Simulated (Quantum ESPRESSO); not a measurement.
# Magnetic state of Cr2CuSe4 from several starts

Does Cr2CuSe4 prefer parallel or opposed moments?

Method: PBE with U = 3.5 eV on Cr d and U = 6 eV on Cu d (ortho-atomic projectors); plane waves with GBRV 1.5 PBE potentials, no spin-orbit coupling, in Quantum ESPRESSO 7.5.

Most raw output is cut from this account.

### Step 1. Starting point

It takes space group Fd-3m (No. 227, cubic). The conventional cell has a = 10.337 Å, b = 10.337 Å, c = 10.337 Å, α = 90.00°, β = 90.00°, γ = 90.00°. Cr has 6 Se at 2.51 Å nearest. Nearest to Cu lie 4 Se at 2.37 Å. Nearest to Se lie 1 Cu at 2.37 Å and 3 Cr at 2.51 Å. Farther neighbours and most contacts between anions are not listed.

The cell comes from the Crystallography Open Database.

### Step 2. Run 1, typed as ferro ++++++

The signs are those of the starting moments on the seeded atoms, the atoms that are given a moment.

pw.in

```
&CONTROL
  calculation = 'scf'
  prefix = 'pwscf'
  outdir = './tmp'
  pseudo_dir = './pseudo'
  disk_io = 'nowf'
/
&SYSTEM
  ibrav = 0
  celldm(1) = 8
  nat = 14
  ntyp = 3
  ecutwfc = 40
  ecutrho = 280
  nbnd = 97
  occupations = 'smearing'
  smearing = 'fd'
  degauss = 0.00734986
  nspin = 2
  starting_magnetization(1) = 0.2143
  starting_magnetization(2) = 0.0526
  starting_magnetization(3) = 0
/
&ELECTRONS
  conv_thr = 2.8d-08
  electron_maxstep = 150
  mixing_beta = 0.3
/
ATOMIC_SPECIES
Cr     51.9961 cr_pbe_v1.5.uspp.F.UPF
Cu     63.5460 cu_pbe_v1.2.uspp.F.UPF
Se     78.9710 se_pbe_v1.uspp.F.UPF
CELL_PARAMETERS alat
   0.0000000000000    1.2208811843910    1.2208811843910
   1.2208811843910    0.0000000000000    1.2208811843910
   1.2208811843910    1.2208811843910    0.0000000000000
ATOMIC_POSITIONS crystal
Cr      0.1250000000    0.1250000000    0.1250000000
Cr      0.6250000000    0.1250000000    0.1250000000
Cr      0.1250000000    0.1250000000    0.6250000000
Cr      0.1250000000    0.6250000000    0.1250000000
Cu      0.7500000000    0.7500000000    0.7500000000
Cu      0.5000000000    0.5000000000    0.5000000000
Se      0.8823900000    0.8823900000    0.8823900000
Se      0.8971700000    0.3676100000    0.3676100000
Se      0.8823900000    0.8823900000    0.3528300000
Se      0.3676100000    0.8971700000    0.3676100000
Se      0.3528300000    0.8823900000    0.8823900000
Se      0.3676100000    0.3676100000    0.3676100000
Se      0.8823900000    0.3528300000    0.8823900000
Se      0.3676100000    0.3676100000    0.8971700000
K_POINTS automatic
4 4 4 0 0 0
HUBBARD {ortho-atomic}
U Cr-3d 3.5000
U Cu-3d 6.0000
```

Launch:

```sh
OMP_NUM_THREADS=1 mpirun -n 4 pw.x -nk 4 -in pw.in > pw.out
```

Wall time 3.4 min (4 MPI ranks of Arm Neoverse V2, shared host); peak memory 1.5 GiB.

Spin moment in the atom's sphere by atom:

```tsv
atom	spin moment in the atom's sphere (μB)
Cr1	3.09
Cr2	3.09
Cr3	3.09
Cr4	3.09
Cu5	-0.08
Cu6	-0.08
Se7	-0.19
Se8	-0.19
Se9	-0.19
Se10	-0.19
Se11	-0.19
Se12	-0.19
Se13	-0.19
Se14	-0.19
```

Numbers from this step:

* smearing term TS: 0.1366 eV
* magnetization: 11.12 μB
* absolute magnetization: 16.28 μB
* final state: ferromagnetic

The typed signs were not kept.

### Step 3. Start 2: antiferro ++−−+−

pw.in

```
&CONTROL
  calculation = 'scf'
  prefix = 'pwscf'
  outdir = './tmp'
  pseudo_dir = './pseudo'
  disk_io = 'nowf'
/
&SYSTEM
  ibrav = 0
  celldm(1) = 8
  nat = 14
  ntyp = 5
  ecutwfc = 40
  ecutrho = 280
  nbnd = 90
  occupations = 'smearing'
  smearing = 'fd'
  degauss = 0.00734986
  nspin = 2
  starting_magnetization(1) = 0.2143
  starting_magnetization(2) = -0.2143
  starting_magnetization(3) = 0.0526
  starting_magnetization(4) = -0.0526
  starting_magnetization(5) = 0
/
&ELECTRONS
  conv_thr = 2.8d-08
  electron_maxstep = 150
  mixing_beta = 0.3
/
ATOMIC_SPECIES
Cr1    51.9961 cr_pbe_v1.5.uspp.F.UPF
Cr2    51.9961 cr_pbe_v1.5.uspp.F.UPF
Cu1    63.5460 cu_pbe_v1.2.uspp.F.UPF
Cu2    63.5460 cu_pbe_v1.2.uspp.F.UPF
Se     78.9710 se_pbe_v1.uspp.F.UPF
CELL_PARAMETERS alat
   0.0000000000000    1.2208811843910    1.2208811843910
   1.2208811843910    0.0000000000000    1.2208811843910
   1.2208811843910    1.2208811843910    0.0000000000000
ATOMIC_POSITIONS crystal
Cr1     0.1250000000    0.1250000000    0.1250000000
Cr1     0.6250000000    0.1250000000    0.1250000000
Cr2     0.1250000000    0.1250000000    0.6250000000
Cr2     0.1250000000    0.6250000000    0.1250000000
Cu1     0.7500000000    0.7500000000    0.7500000000
Cu2     0.5000000000    0.5000000000    0.5000000000
Se      0.8823900000    0.8823900000    0.8823900000
Se      0.8971700000    0.3676100000    0.3676100000
Se      0.8823900000    0.8823900000    0.3528300000
Se      0.3676100000    0.8971700000    0.3676100000
Se      0.3528300000    0.8823900000    0.8823900000
Se      0.3676100000    0.3676100000    0.3676100000
Se      0.8823900000    0.3528300000    0.8823900000
Se      0.3676100000    0.3676100000    0.8971700000
K_POINTS automatic
4 4 4 0 0 0
HUBBARD {ortho-atomic}
U Cr1-3d 3.5000
U Cr2-3d 3.5000
U Cu1-3d 6.0000
U Cu2-3d 6.0000
```

It took 7.7 min on 4 MPI ranks; peak memory 1.7 GiB.

Spin moment in the atom's sphere by atom:

```tsv
atom	spin moment in the atom's sphere (μB)
Cr1	3.02
Cr2	3.02
Cr3	-3.02
Cr4	-3.02
Cu5	0.00
Cu6	0.00
Se7	0.04
Se8	0.04
Se9	-0.04
Se10	-0.04
Se11	0.04
Se12	0.04
Se13	-0.04
Se14	-0.04
```

Numbers from this step:

* smearing term TS: 0.1670 eV
* magnetization: 0 μB
* absolute magnetization: 14.77 μB
* final state: antiferromagnetic

The typed signs were not kept.

### Step 4. Run 3 (ferri +++−+−)

Changes to pw.in since step 3:

```diff
@@ -14,3 +14,3 @@
   ecutrho = 280
-  nbnd = 90
+  nbnd = 93
   occupations = 'smearing'
@@ -43,3 +43,3 @@
 Cr1     0.6250000000    0.1250000000    0.1250000000
-Cr2     0.1250000000    0.1250000000    0.6250000000
+Cr1     0.1250000000    0.1250000000    0.6250000000
 Cr2     0.1250000000    0.6250000000    0.1250000000
```

Wall time 6.6 min (4 MPI ranks); peak memory 1.6 GiB.

Spin moment in the atom's sphere by atom:

```tsv
atom	spin moment in the atom's sphere (μB)
Cr1	3.05
Cr2	3.05
Cr3	3.05
Cr4	-2.99
Cu5	-0.05
Cu6	-0.05
Se7	-0.08
Se8	-0.08
Se9	-0.08
Se10	-0.16
Se11	-0.08
Se12	-0.08
Se13	-0.16
Se14	-0.08
```

This step gave:

```yaml
smearing_term_ts: 0.1507 eV
magnetization: 5.478 μB
absolute_magnetization: 15.24 μB
final_state: ferrimagnetic
```

The typed signs were not kept.

### Step 5. Start 4: ferri ++−−++

Changes to pw.in since step 4:

```diff
@@ -11,6 +11,6 @@
   nat = 14
-  ntyp = 5
+  ntyp = 4
   ecutwfc = 40
   ecutrho = 280
-  nbnd = 93
+  nbnd = 91
   occupations = 'smearing'
@@ -22,4 +22,3 @@
   starting_magnetization(3) = 0.0526
-  starting_magnetization(4) = -0.0526
-  starting_magnetization(5) = 0
+  starting_magnetization(4) = 0
 /
@@ -33,4 +32,3 @@
 Cr2    51.9961 cr_pbe_v1.5.uspp.F.UPF
-Cu1    63.5460 cu_pbe_v1.2.uspp.F.UPF
-Cu2    63.5460 cu_pbe_v1.2.uspp.F.UPF
+Cu     63.5460 cu_pbe_v1.2.uspp.F.UPF
 Se     78.9710 se_pbe_v1.uspp.F.UPF
@@ -43,6 +41,6 @@
 Cr1     0.6250000000    0.1250000000    0.1250000000
-Cr1     0.1250000000    0.1250000000    0.6250000000
+Cr2     0.1250000000    0.1250000000    0.6250000000
 Cr2     0.1250000000    0.6250000000    0.1250000000
-Cu1     0.7500000000    0.7500000000    0.7500000000
-Cu2     0.5000000000    0.5000000000    0.5000000000
+Cu      0.7500000000    0.7500000000    0.7500000000
+Cu      0.5000000000    0.5000000000    0.5000000000
 Se      0.8823900000    0.8823900000    0.8823900000
@@ -60,3 +58,2 @@
 U Cr2-3d 3.5000
-U Cu1-3d 6.0000
-U Cu2-3d 6.0000
+U Cu-3d 6.0000
```

Run time: 7 min. Hardware: 4 MPI ranks; peak memory 1.8 GiB.

Numbers from this step:

```yaml
smearing_term_ts: 0.1670 eV
magnetization: 0 μB
absolute_magnetization: 14.77 μB
final_state: antiferromagnetic
largest_moment: 3.020 μB
```

The typed signs were not kept.

### Step 6. Run 5, typed as ferri +++−−−

Changes to pw.in since step 5:

```diff
@@ -14,3 +14,3 @@
   ecutrho = 280
-  nbnd = 91
+  nbnd = 92
   occupations = 'smearing'
@@ -21,3 +21,3 @@
   starting_magnetization(2) = -0.2143
-  starting_magnetization(3) = 0.0526
+  starting_magnetization(3) = -0.0526
   starting_magnetization(4) = 0
@@ -41,3 +41,3 @@
 Cr1     0.6250000000    0.1250000000    0.1250000000
-Cr2     0.1250000000    0.1250000000    0.6250000000
+Cr1     0.1250000000    0.1250000000    0.6250000000
 Cr2     0.1250000000    0.6250000000    0.1250000000
```

Run time: 5.8 min. Hardware: 4 MPI ranks; peak memory 1.7 GiB.

Numbers from this step:

- smearing term TS: 0.1507 eV
- magnetization: 5.478 μB
- absolute magnetization: 15.24 μB
- final state: ferrimagnetic
- largest moment: 3.053 μB

The typed signs were not kept.

### Step 7. Energies of the orders

An order is kept where moments of 0.15 μB or more survive with the typed signs; meshes match where a doubled cell samples the same k points as the first cell.

Ferrimagnetic means that a moment over 0.15 μB on a transition or rare-earth metal, induced ones included, opposes the net moment. Orders:

```tsv
start	final state	typed order kept	energy over the lowest (meV a seeded atom)	largest site moment (μB)	net moment (μB a cell of the first run)	mesh matched	CPU time (s)
ferro ++++++	ferromagnetic	no	0	3.086	11.12	yes	811.4
antiferro ++--+-	antiferromagnetic	no	58.9	3.02	0	yes	1837
ferri +++-+-	ferrimagnetic	no	43.57	3.053	5.478	yes	1590
ferri ++--++	antiferromagnetic	no	58.9	3.02	0	yes	1671
ferri +++---	ferrimagnetic	no	43.57	3.053	5.478	yes	1396
```

### Step 8. Occupations of the corrected shells in the lowest state

Occupations of the Hubbard shells:

```tsv
block	type	shell	spin	electrons	occupation numbers
1	Cr	3d	up	3.951	0.522 0.522 0.968 0.969 0.969
1	Cr	3d	down	0.5135	0.036 0.036 0.038 0.202 0.202
2	Cr	3d	up	3.951	0.522 0.522 0.968 0.969 0.969
2	Cr	3d	down	0.5135	0.036 0.036 0.038 0.202 0.202
3	Cr	3d	up	3.951	0.522 0.522 0.968 0.969 0.969
3	Cr	3d	down	0.5135	0.036 0.036 0.038 0.202 0.202
4	Cr	3d	up	3.951	0.522 0.522 0.968 0.969 0.969
4	Cr	3d	down	0.5135	0.036 0.036 0.038 0.202 0.202
5	Cu	3d	up	4.757	0.943 0.943 0.943 0.964 0.964
5	Cu	3d	down	4.831	0.961 0.961 0.961 0.974 0.974
6	Cu	3d	up	4.757	0.943 0.943 0.943 0.964 0.964
6	Cu	3d	down	4.831	0.961 0.961 0.961 0.974 0.974
```

### Step 9. Results

| Item | Value |
| --- | --- |
| lowest state found | ferromagnetic (from ferro ++++++) |
| largest site moment | 3.09 μB |
| next state with moments | ferrimagnetic, 43.6 meV a seeded atom higher |

In words: 5 starts left the typed signs, so such an energy belongs to the state reached, not the one typed. This is the lowest of 5 collinear or spinless starts, no proof of the ground state. Energies are free energies at an electronic temperature of 1160 K, which lowers moments and differences where the moments are itinerant.

[Logs and program files are shortened in this print: banners, set-up blocks, solver, clock and traceback lines can be left out without a mark of their own.]

[Logs are printed without paths, hosts, clocks, repeated set-up lines and the standing remarks that a program may print on its own settings, such as how far it seeks lower states.]

[Hosts, paths, dates, database ids (printed as entryN), source tags and the programs' standing remarks are cut or masked in the printed files.]

[Where a cell is said to come from a database of computed structures, the database is the Materials Project.]
